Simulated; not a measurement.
**Al_N in AlN (P6_3mc), charge −2**

How does the lattice of AlN (P6_3mc) respond to Al_N at charge −2, and which states lie at the filling edge? The model is a cell of 72 host atoms with 1 N taken out and 1 Al put in.

Calculated with an electronic-structure code; plane-wave PAW DFT, r2SCAN; relaxation and single points of a defect supercell at fixed charge in a uniform background.

## 1. The starting structure

The cell holds 72 atoms: 37 Al and 35 N. Cell: a = 9.320 Å, b = 9.320 Å, c = 9.956 Å, α = 90.0°, β = 90.0°, γ = 120.0°. It derives from AlN (space group P6_3mc). Nearest the centre at fractional (0.556, 0.444, 0.440): Al35 at 0.00 Å, Al26 at 1.89 Å, Al58 at 1.89 Å, Al34 at 1.89 Å, Al33 at 1.90 Å, N28 at 3.07 Å, N32 at 3.07 Å, N60 at 3.07 Å. The cell carries charge −2.

As a file:

```xyz
72
Lattice="9.3196 0.0000 0.0000 -4.6598 8.0710 0.0000 0.0000 0.0000 9.9565" Properties=species:S:1:pos:R:3 pbc="T T T"
Al    1.5533    0.8968    2.4852
Al    0.0000    1.7936    4.9743
N     1.5533    0.8968    4.3848
N     0.0000    1.7936    1.8957
Al    1.5533    0.8968    7.4634
Al    0.0000    1.7936    9.9525
N     1.5533    0.8968    9.3631
N     0.0000    1.7936    6.8739
Al    0.0000    3.5871    2.4852
Al   -1.5533    4.4839    4.9743
N     0.0000    3.5871    4.3848
N    -1.5533    4.4839    1.8957
Al    0.0000    3.5871    7.4634
Al   -1.5533    4.4839    9.9525
N     0.0000    3.5871    9.3631
N    -1.5533    4.4839    6.8739
Al   -1.5533    6.2774    2.4852
Al   -3.1065    7.1742    4.9743
N    -1.5533    6.2774    4.3848
N    -3.1065    7.1742    1.8957
Al   -1.5533    6.2774    7.4634
Al   -3.1065    7.1742    9.9525
N    -1.5533    6.2774    9.3631
N    -3.1065    7.1742    6.8739
Al    4.6598    0.8968    2.4852
Al    3.1065    1.7936    4.9743
N     4.6598    0.8968    4.3848
N     3.1065    1.7936    1.8957
Al    4.6598    0.8968    7.4634
Al    3.1065    1.7936    9.9525
N     4.6598    0.8968    9.3631
N     3.1065    1.7936    6.8739
Al    3.1065    3.5871    2.4852
Al    1.5533    4.4839    4.9743
Al    3.1065    3.5871    4.3848
N     1.5533    4.4839    1.8957
Al    3.1065    3.5871    7.4634
Al    1.5533    4.4839    9.9525
N     3.1065    3.5871    9.3631
N     1.5533    4.4839    6.8739
Al    1.5533    6.2774    2.4852
Al    0.0000    7.1742    4.9743
N     1.5533    6.2774    4.3848
N     0.0000    7.1742    1.8957
Al    1.5533    6.2774    7.4634
Al    0.0000    7.1742    9.9525
N     1.5533    6.2774    9.3631
N     0.0000    7.1742    6.8739
Al    7.7663    0.8968    2.4852
Al    6.2130    1.7936    4.9743
N     7.7663    0.8968    4.3848
N     6.2130    1.7936    1.8957
Al    7.7663    0.8968    7.4634
Al    6.2130    1.7936    9.9525
N     7.7663    0.8968    9.3631
N     6.2130    1.7936    6.8739
Al    6.2130    3.5871    2.4852
Al    4.6598    4.4839    4.9743
N     6.2130    3.5871    4.3848
N     4.6598    4.4839    1.8957
Al    6.2130    3.5871    7.4634
Al    4.6598    4.4839    9.9525
N     6.2130    3.5871    9.3631
N     4.6598    4.4839    6.8739
Al    4.6598    6.2774    2.4852
Al    3.1065    7.1742    4.9743
N     4.6598    6.2774    4.3848
N     3.1065    7.1742    1.8957
Al    4.6598    6.2774    7.4634
Al    3.1065    7.1742    9.9525
N     4.6598    6.2774    9.3631
N     3.1065    7.1742    6.8739
```

Screening for the image-charge correction: ε∞ = (4.49, 4.49, 4.72), ε0 = (8.15, 8.15, 9.65), computed on the host (DFPT, PBEsol, on the r2SCAN cell), and a cell off the functional's own equilibrium shifts the ionic part.

The cell's shortest repeat is 9.3 Å.

## 2. Relaxation, r2SCAN

Random displacements of about 0.05 Å break the site symmetry at the start, so that the relaxation can reach a distorted minimum if there is one. Forces are taken at one point at (¼, ¼, ¼). The cell holds 2 electrons more than the neutral one, with a uniform background that keeps it neutral on the whole.

The input, qm2.relax/input.yaml:

```yaml
crystal:
  lattice:
    - [3.10652185, 3.0e-08, 0.0]
    - [-1.55326095, 2.69032682, 0.0]
    - [0.0, 0.0, 4.97823886]
  atoms:
    - { symbol: Al, position: [0.66666667, 0.33333333, 0.49920333] }
    - { symbol: Al, position: [0.33333333, 0.66666667, 0.99920333] }
    - { symbol: "N", position: [0.66666667, 0.33333333, 0.88079667] }
    - { symbol: "N", position: [0.33333333, 0.66666667, 0.38079667] }
  supercell: [3, 3, 2]
  defects: [{ substitution: { at: 34, symbol: Al } }]
total_charge: -2
basis:
  ecutwfc: 500
  xc_grid: 2
hamiltonian:
  xc: r2scan
  pseudopotentials: { kind: paw, paw: { folder: soft_1 } }
kpoints:
  mp_grid: { grid: [1, 1, 1], shift: [0.25, 0.25, 0.25] }
scf:
  occupations: { method: fixed }
  max_iter: 80
output:
  forces: true
  charged_corrections: { epsilon: [4.49, 4.49, 4.72], static_epsilon: [8.15, 8.15, 9.65] }
relax:
  f_tol: 0.02
  max_steps: 80
  random_displacement: { amplitude: 0.05, seed: 268 }
checkpoint:
  write: "../qm2.relax.run"
  compress: false
  write_wavefunctions: true
  write_every: 100000
```

Run with:

```
$ dft run input.yaml --threads 4 --pin off --max-ram 7536MiB --backend cpu --events-out ev --progress --plain --runs-dir out
```

Numbers of over 12 decimals in the logs are rounded to 6 here.

Output:

```text
[... repeated set-up lines and file paths are left out, and long positions are rounded to six places ...]
Engine: dft, aarch64-unknown-linux-gnu
Pseudopotentials: kind: paw
Pseudopotential: Al, paw, valence charge 3, recommended cutoff 500 eV (meta_gga), soft_1/Al.paw
Pseudopotential: N, paw, valence charge 5, recommended cutoff 500 eV (meta_gga), soft_1/N.paw
Functional definition: r2SCAN
  parameter k0 = 0.174
  parameter k1 = 0.065
  parameter a1 = 4.9479
  exchange = r2scan_x(k0 = k0, k1 = k1, a1 = a1)
  correlation = r2scan_c
Crystal: 72 atoms, lattice volume = 748.907 Å³
Basis set: ecut = 500 eV, 18913 PW (Γ), exchange–correlation on 144×144×150 points (8 copies of the dense FFT grid, shifted against one another)
Bands: 216, of which v1, the nominal top of the filled ones, is band 144 counted from 1 (143 counted from 0)
Symmetry: 1 space group operations
k-points: 1
Non-local potential: Al, projectors of the file, l = 0: 2, l = 1: 2, l = 2: 1
Non-local potential: N, projectors of the file, l = 0: 2, l = 1: 2, l = 2: 1
PAW form: soft (Blöchl's): semilocal exchange-correlation on the pseudo side does not see the compensation charge
PAW frozen core: Al, regenerated for the run's functional (the file was generated under x = pbe(κ = 0.804, μ = 0.219515), c = pbe(β = 0.066725))
PAW frozen core: N, regenerated for the run's functional (the file was generated under x = pbe(κ = 0.804, μ = 0.219515), c = pbe(β = 0.066725))
PAW one-centre angular grid: Al, 302 points (default); XC on 160 Gauss nodes
PAW one-centre angular grid: N, 302 points (default); XC on 160 Gauss nodes
Initial density: superposition of atomic densities (chi_scale 0.1, normalization cell, long waves kept (reshape's long-wave potential 0.36 eV rms))
Initial wavefunctions: pseudopotential atomic-orbital guess
Functional: x = r2scan, c = r2scan; τ floored in thin density (d = 2e-4 eV/Å³)
SCF iter   1: F=—  HF=-33576.123579 eV  |F-HF|=—  |Δ(HF+E_count)|=         —  Δρ=1.24e-1  dr2=1.58e2  dr2_τ=1.74e1  ethr=3.10e-3  ⟨swp⟩=5.0  Hψ=712  notcnv=0  defer=70
preconditioner: auto → Resta (q_TF=auto, 2.327 Å⁻¹)  ε∞=3.4  [insulator: Δε(μ)=4.568 eV  Ē_g=14.949 eV  n_scr=156 (ndim 8)  ℏωp=23.0 eV  f_vac=0.000  ε∞_Penn≈3.4]
SCF iter   2: F=—  HF=-33538.815452 eV  |F-HF|=—  |Δ(HF+E_count)|=    3.73e1  Δρ=4.66e-2  dr2=1.67e1  dr2_τ=2.94e0  ethr=3.10e-3  ⟨swp⟩=4.0  Hψ=467  notcnv=0  defer=67
SCF iter   3: F=—  HF=-33540.745386 eV  |F-HF|=—  |Δ(HF+E_count)|=    1.93e0  Δρ=2.15e-2  dr2=2.80e0  dr2_τ=1.73e-1  ethr=3.10e-3  ⟨swp⟩=3.0  Hψ=356  notcnv=0  defer=69
SCF iter   4: F=—  HF=-33540.891680 eV  |F-HF|=—  |Δ(HF+E_count)|=   1.46e-1  Δρ=3.73e-3  dr2=6.55e-2  dr2_τ=7.47e-3  ethr=9.73e-4  ⟨swp⟩=3.0  Hψ=361  notcnv=0  defer=68
SCF iter   5: F=—  HF=-33540.907521 eV  |F-HF|=—  |Δ(HF+E_count)|=   1.58e-2  Δρ=8.29e-4  dr2=5.27e-3  dr2_τ=7.08e-4  ethr=2.27e-5  ⟨swp⟩=3.0  Hψ=259  notcnv=0  defer=70
SCF iter   6: F=—  HF=-33540.906692 eV  |F-HF|=—  |Δ(HF+E_count)|=   8.29e-4  Δρ=3.54e-4  dr2=8.54e-4  dr2_τ=1.27e-4  ethr=1.83e-6  ⟨swp⟩=2.0  Hψ=341  notcnv=0  defer=70
SCF iter   7: F=—  HF=-33540.906664 eV  |F-HF|=—  |Δ(HF+E_count)|=   2.78e-5  Δρ=7.91e-5  dr2=4.60e-5  dr2_τ=2.02e-6  ethr=2.96e-7  ⟨swp⟩=2.0  Hψ=282  notcnv=0  defer=70
SCF iter   8: F=-33540.906669 eV  HF=-33540.906671 eV  |F-HF|=2.30e-6  |Δ(HF+E_count)|=   6.93e-6  Δρ=2.32e-5  dr2=4.16e-6  dr2_τ=4.85e-7  ethr=3.47e-9  ⟨swp⟩=4.0  Hψ=515  notcnv=0
SCF 1 converged in 8 iterations: F = -33540.906669 eV  dr2 = 4.16e-6
  greatest PAW one-centre occupation: 0.805 electrons in one spin orbital (limit 2), on the N atom at site 58 (counted from 0), in its partial waves of l = 0
relax step   1: F+E_penalty+E_count = -33540.90666878 eV  Δ(F+E_penalty+E_count) = +0.000e0 eV  max|allowed force component| = 9.258e0 eV/Å  Δτ_max = 0.0000 Å  (8 SCF iters, dr2 threshold 1.00e-5 eV, accepted)
[... the SCF cycles and remarks between the steps are left out from here to the last step ...]
relax step   2: F+E_penalty+E_count = -33547.00004935 eV  Δ(F+E_penalty+E_count) = -6.093e0 eV  max|allowed force component| = 2.568e0 eV/Å  Δτ_max = 0.1950 Å  (6 SCF iters, dr2 threshold 1.00e-4 eV, accepted)
relax step   3: F+E_penalty+E_count = -33548.63204625 eV  Δ(F+E_penalty+E_count) = -1.632e0 eV  max|allowed force component| = 8.719e-1 eV/Å  Δτ_max = 0.1555 Å  (6 SCF iters, dr2 threshold 1.00e-4 eV, accepted)
relax step   4: F+E_penalty+E_count = -33548.73707456 eV  Δ(F+E_penalty+E_count) = -1.050e-1 eV  max|allowed force component| = 7.321e-1 eV/Å  Δτ_max = 0.2000 Å  (5 SCF iters, dr2 threshold 5.85e-5 eV, accepted)
relax step   5: F+E_penalty+E_count = -33548.79405931 eV  Δ(F+E_penalty+E_count) = -5.698e-2 eV  max|allowed force component| = 1.999e-1 eV/Å  Δτ_max = 0.0705 Å  (5 SCF iters, dr2 threshold 6.18e-5 eV, accepted)
relax step   6: F+E_penalty+E_count = -33548.80414346 eV  Δ(F+E_penalty+E_count) = -1.008e-2 eV  max|allowed force component| = 1.267e-1 eV/Å  Δτ_max = 0.0196 Å  (5 SCF iters, dr2 threshold 2.98e-6 eV, accepted)
relax step   7: F+E_penalty+E_count = -33548.82057494 eV  Δ(F+E_penalty+E_count) = -1.643e-2 eV  max|allowed force component| = 1.730e-1 eV/Å  Δτ_max = 0.0739 Å  (6 SCF iters, dr2 threshold 1.20e-6 eV, accepted)
relax step   8: F+E_penalty+E_count = -33548.83842779 eV  Δ(F+E_penalty+E_count) = -1.785e-2 eV  max|allowed force component| = 2.717e-1 eV/Å  Δτ_max = 0.0566 Å  (5 SCF iters, dr2 threshold 1.20e-5 eV, accepted)
relax step   9: F+E_penalty+E_count = -33548.93546457 eV  Δ(F+E_penalty+E_count) = -9.704e-2 eV  max|allowed force component| = 5.413e-1 eV/Å  Δτ_max = 0.1756 Å  (6 SCF iters, dr2 threshold 7.38e-5 eV, accepted)
relax step  10: F+E_penalty+E_count = -33549.00804992 eV  Δ(F+E_penalty+E_count) = -7.259e-2 eV  max|allowed force component| = 4.018e-1 eV/Å  Δτ_max = 0.1083 Å  (5 SCF iters, dr2 threshold 1.00e-4 eV, accepted)
relax step  11: F+E_penalty+E_count = -33549.00445526 eV  Δ(F+E_penalty+E_count) = +3.595e-3 eV  max|allowed force component| = 5.346e-1 eV/Å  Δτ_max = 0.1307 Å  (6 SCF iters, dr2 threshold 8.90e-5 eV, rejected (line search))
relax step  12: F+E_penalty+E_count = -33548.99548314 eV  Δ(F+E_penalty+E_count) = +1.257e-2 eV  max|allowed force component| = 6.625e-1 eV/Å  Δτ_max = 0.0628 Å  (7 SCF iters, rejected (line search))
relax step  13: F+E_penalty+E_count = -33549.02908465 eV  Δ(F+E_penalty+E_count) = -2.103e-2 eV  max|allowed force component| = 2.013e-1 eV/Å  Δτ_max = 0.0300 Å  (7 SCF iters, accepted)
relax step  14: F+E_penalty+E_count = -33549.03655101 eV  Δ(F+E_penalty+E_count) = -7.466e-3 eV  max|allowed force component| = 3.767e-2 eV/Å  Δτ_max = 0.0362 Å  (5 SCF iters, dr2 threshold 1.02e-5 eV, accepted)
relax step  15: F+E_penalty+E_count = -33549.03521351 eV  Δ(F+E_penalty+E_count) = +1.338e-3 eV  max|allowed force component| = 6.491e-2 eV/Å  Δτ_max = 0.0056 Å  (6 SCF iters, rejected (line search))
SCF iter   1: F=—  HF=-33549.037950 eV  |F-HF|=—  |Δ(HF+E_count)|=         —  Δρ=4.09e-4  dr2=1.50e-3  dr2_τ=5.73e-3  ethr=4.69e-6  ⟨swp⟩=5.0  Hψ=421  notcnv=0  defer=70
SCF iter   2: F=—  HF=-33549.037577 eV  |F-HF|=—  |Δ(HF+E_count)|=   3.73e-4  Δρ=2.38e-4  dr2=4.72e-4  dr2_τ=5.99e-6  ethr=5.20e-7  ⟨swp⟩=2.0  Hψ=341  notcnv=0  defer=70
SCF iter   3: F=—  HF=-33549.037448 eV  |F-HF|=—  |Δ(HF+E_count)|=   1.29e-4  Δρ=4.69e-5  dr2=1.06e-5  dr2_τ=1.83e-6  ethr=1.64e-7  ⟨swp⟩=2.0  Hψ=282  notcnv=0  defer=65
SCF iter   4: F=—  HF=-33549.036945 eV  |F-HF|=—  |Δ(HF+E_count)|=   5.02e-4  Δρ=1.80e-5  dr2=1.57e-6  dr2_τ=2.06e-7  ethr=3.68e-9  ⟨swp⟩=2.0  Hψ=294  notcnv=0  defer=65
SCF iter   5: F=—  HF=-33549.036946 eV  |F-HF|=—  |Δ(HF+E_count)|=   7.54e-7  Δρ=5.88e-6  dr2=2.50e-7  dr2_τ=2.80e-8  ethr=5.44e-10  ⟨swp⟩=2.0  Hψ=292  notcnv=0  defer=65
SCF iter   6: F=-33549.036946 eV  HF=-33549.036946 eV  |F-HF|=5.45e-9  |Δ(HF+E_count)|=   1.03e-8  Δρ=1.59e-6  dr2=1.72e-8  dr2_τ=7.37e-10  ethr=3.47e-11  ⟨swp⟩=4.0  Hψ=511  notcnv=0
SCF 16 converged in 6 iterations: F = -33549.036946 eV  dr2 = 1.72e-8
relax step  16: F+E_penalty+E_count = -33549.03694624 eV  Δ(F+E_penalty+E_count) = -3.952e-4 eV  max|allowed force component| = 1.215e-2 eV/Å  Δτ_max = 0.0028 Å  (6 SCF iters, accepted)
NSCF: frozen V_eff on 1 k-points
the band table was solved once a step of the walk had ended and its energy, with any forces and stress, was formed, with the checks that follow a solve (1172 applications of the Hamiltonian). They found nothing against the state; [...]
iter 1 solved again at ethr=5.95e-12 eV; its pass at ethr=3.10e-3 eV (dr2=1.71e-8 eV) is discarded
SCF iter   1: F=—  HF=-33549.036946 eV  |F-HF|=—  |Δ(HF+E_count)|=         —  Δρ=1.59e-6  dr2=1.72e-8  dr2_τ=7.36e-10  ethr=5.95e-12  ⟨swp⟩=1.0  Hψ=602  notcnv=0
SCF iter   2: F=-33549.036946 eV  HF=-33549.036946 eV  |F-HF|=3.49e-10  |Δ(HF+E_count)|=   2.39e-9  Δρ=8.90e-7  dr2=4.98e-9  dr2_τ=1.68e-10  ethr=5.95e-12  ⟨swp⟩=3.0  Hψ=365  notcnv=0
SCF 17 converged in 2 iterations: F = -33549.036946 eV  dr2 = 4.98e-9
NSCF: frozen V_eff on 1 k-points
the band table was solved once a step of the walk had ended and its energy, with any forces and stress, was formed, with the checks that follow a solve (775 applications of the Hamiltonian). They found nothing against the state; [...]
SCF converged after 2 iterations
Free energy (F): -33549.036946 eV
Harris-Foulkes:  -33549.036946 eV  (|F-HF|=3.49e-10)
Internal energy: -33549.036946 eV  (E = F + TS)
E sigma→0 (E₀):  -33549.036946 eV
Fermi energy:    10.068493 eV
--- Per-component energies (eV) ---
  E_band       = 454.138111
  E_kinetic    = 5633.294324
  E_local      = -7577.059393  (includes V_loc(G=0)·N_el)
  E_nonlocal   = 1562.892901
  E_hartree    = 2859.350191
  E_xc         = -3471.276019
  E_vxc        = -4231.437261  (∫ρ·V_xc dr)
  E_paw        = -22132.787416  (= ΣΔE_a)
  E_vpaw       = -876.812213  (= ΣTr[D̂ρ^β])
  E_aug_tail   = 0.000315  (compensation charges beyond the density's cutoff)
  E_vtau       = 224.559032  (kinetic-family band-sum trace: ∫τ·v_τ [+ j·A + Jᵃ·Aᵃ] dr)
  E_ewald      = -10420.193082
  E_core_change = -3.258768  (= ΣΔE_core)
  E_smearing   = -0.000000  (= −TS)
  E_closure    = -0.000000  (closes the sum)
  E_deformation_potential = -34.855439  (in the stress; not in F)
  Σ components = -33549.036946   (vs F -33549.036946, Δ=0.00e0)
--- Forces (eV/Å), atoms counted from 1 ---
  atom   1  Al     0.00385094     0.00432318    -0.00549442
  atom   2  Al     0.00104671     0.00529650     0.00330024
  [... 23 atoms left out ...]
  atom  26  Al    -0.00063506     0.00428234     0.00023347
  [... 1 atom left out ...]
  atom  28  N     -0.00016499     0.00153264    -0.00543582
  [... 3 atoms left out ...]
  atom  32  N      0.00050709    -0.01028425     0.00208013
  atom  33  Al    -0.00096559    -0.00049459     0.01228054
  atom  34  Al     0.00819028    -0.00142737    -0.00321426
  atom  35  Al    -0.00085114     0.00173517     0.00203174
  [... 4 atoms left out ...]
  atom  40  N     -0.00760325     0.00748131     0.00618645
  [... 17 atoms left out ...]
  atom  58  Al    -0.00441174    -0.00123036    -0.00326043
  [... 1 atom left out ...]
  atom  60  N      0.00225574     0.00121502    -0.00229732
  [... 3 atoms left out ...]
  atom  64  N      0.00956345     0.00819725     0.00441200
  [... 8 atoms left out ...]
  max |Σ_I F_I| component: 9.56e-3 eV/Å
--- Charged-cell corrections in eV (Makov–Payne, q = -2.000 e, ε = [8.150, 8.150, 9.650]) ---
  F (periodic)     = -33549.036946  (uncorrected; the corrections below are reported, never added to it)
  E_corr1          = +1.051110  (monopole, q²α_M/2ε̄L, of the cell on which ε is isotropic)
  F Makov-Payne    = -33547.985836  (F + E_corr1; no measured alignment; for a localised charge, not one spread in a band: unchecked)
  no potential alignment in this run, which stands beside a crystal: run the host's input off dft write-host-input, and read the two finished runs by dft place-levels (neither reads a slab, a wire or a sheet, whose cell leaves a vacuum)
--- Band table (eV) ---
  k-point 0: bands = ["-8.8582", "-8.5818", "-8.4285", "-8.3661", [... 208 left out ...] "17.9552", "18.0318", "18.1722", "18.2876"]
--- Relaxed structure (16 steps of the walk, 13 accepted, 0 SCFs on fresh bases) ---
  F+E_penalty+E_count = -33549.03694624 eV   max|allowed force component| = 1.215e-2 eV/Å
  atoms:
    - { symbol: Al, position: [0.226338, 0.113317, 0.252426] }
    - { symbol: Al, position: [0.115340, 0.225222, 0.500095] }
    [... 23 atoms left out ...]
    - { symbol: Al, position: [0.429928, 0.193509, 0.511339] }
    [... 1 atom left out ...]
    - { symbol: N, position: [0.435869, 0.204992, 0.175607] }
    [... 3 atoms left out ...]
    - { symbol: N, position: [0.438662, 0.210951, 0.704415] }
    - { symbol: Al, position: [0.555962, 0.445390, 0.181743] }
    - { symbol: Al, position: [0.429709, 0.571514, 0.511233] }
    - { symbol: Al, position: [0.555469, 0.445462, 0.416454] }
    [... 4 atoms left out ...]
    - { symbol: N, position: [0.438742, 0.562416, 0.704137] }
    [... 17 atoms left out ...]
    - { symbol: Al, position: [0.807595, 0.571306, 0.511167] }
    [... 1 atom left out ...]
    - { symbol: N, position: [0.796293, 0.565385, 0.175572] }
    [... 3 atoms left out ...]
    - { symbol: N, position: [0.790241, 0.562568, 0.704280] }
    [... 8 atoms left out ...]
```

Wall time 3 min (4 threads of Arm Neoverse V1, shared host); peak memory 1.6 GiB.

Relaxation path:

```
step  energy less that of the first step (eV)  largest force component (eV/Å)
   1                                   0.0000                          9.2580
   2                                  -6.0934                          2.5680
   3                                  -7.7254                          0.8719
   4                                  -7.8304                          0.7321
   5                                  -7.8874                          0.1999
   6                                  -7.8975                          0.1267
   7                                  -7.9139                          0.1730
   8                                  -7.9318                          0.2717
   9                                  -8.0288                          0.5413
  10                                  -8.1014                          0.4018
  11                                  -8.0978                          0.5346
  12                                  -8.0888                          0.6625
  13                                  -8.1224                          0.2013
  14                                  -8.1299                          0.0377
  15                                  -8.1285                          0.0649
  16                                  -8.1303                          0.0121
```

Relaxation steps 11, 12, 15 were tried and not accepted.

The atoms that moved most (Å, from the sites as typed, ahead of the random displacement, the mean shift of all atoms taken out):

```
atom      dx      dy      dz  length
Al37  -0.001   0.000  -0.811   0.811
Al33   0.002  -0.001  -0.678   0.678
 N39  -0.003   0.002   0.328   0.328
Al34  -0.209   0.120   0.113   0.266
Al26   0.001  -0.240   0.114   0.266
Al58   0.207   0.119   0.113   0.264
Al35  -0.003   0.000  -0.241   0.241
 N60   0.130   0.071  -0.150   0.211
```

The largest force component ends at 0.0121 eV/Å, within the tolerance of 0.02 eV/Å. The energy fell by 8.13 eV, counted from the randomly displaced start.

Neighbours of Al35 at the end:

```
atom  distance (Å)
Al34         2.241
Al26         2.242
Al58         2.243
Al33         2.337
Al37         2.509
 N36         3.077
 N28         3.085
 N60         3.087
```

(Part 1 of 2 ends here.)

[Logs are printed without paths, hosts, clocks, repeated set-up lines and the standing remarks that a program may print on its own settings, such as how far it seeks lower states.]

[Hosts, paths, dates, database ids (printed as entryN), source tags and the programs' standing remarks are cut or masked in the printed files.]

[A defect's name tells the site on which it was built; relaxed atoms can leave that site.]

[For some hosts the program warned that the k-mesh of the response run may be too coarse for force constants and the static dielectric constant; such warnings are not shown here.]
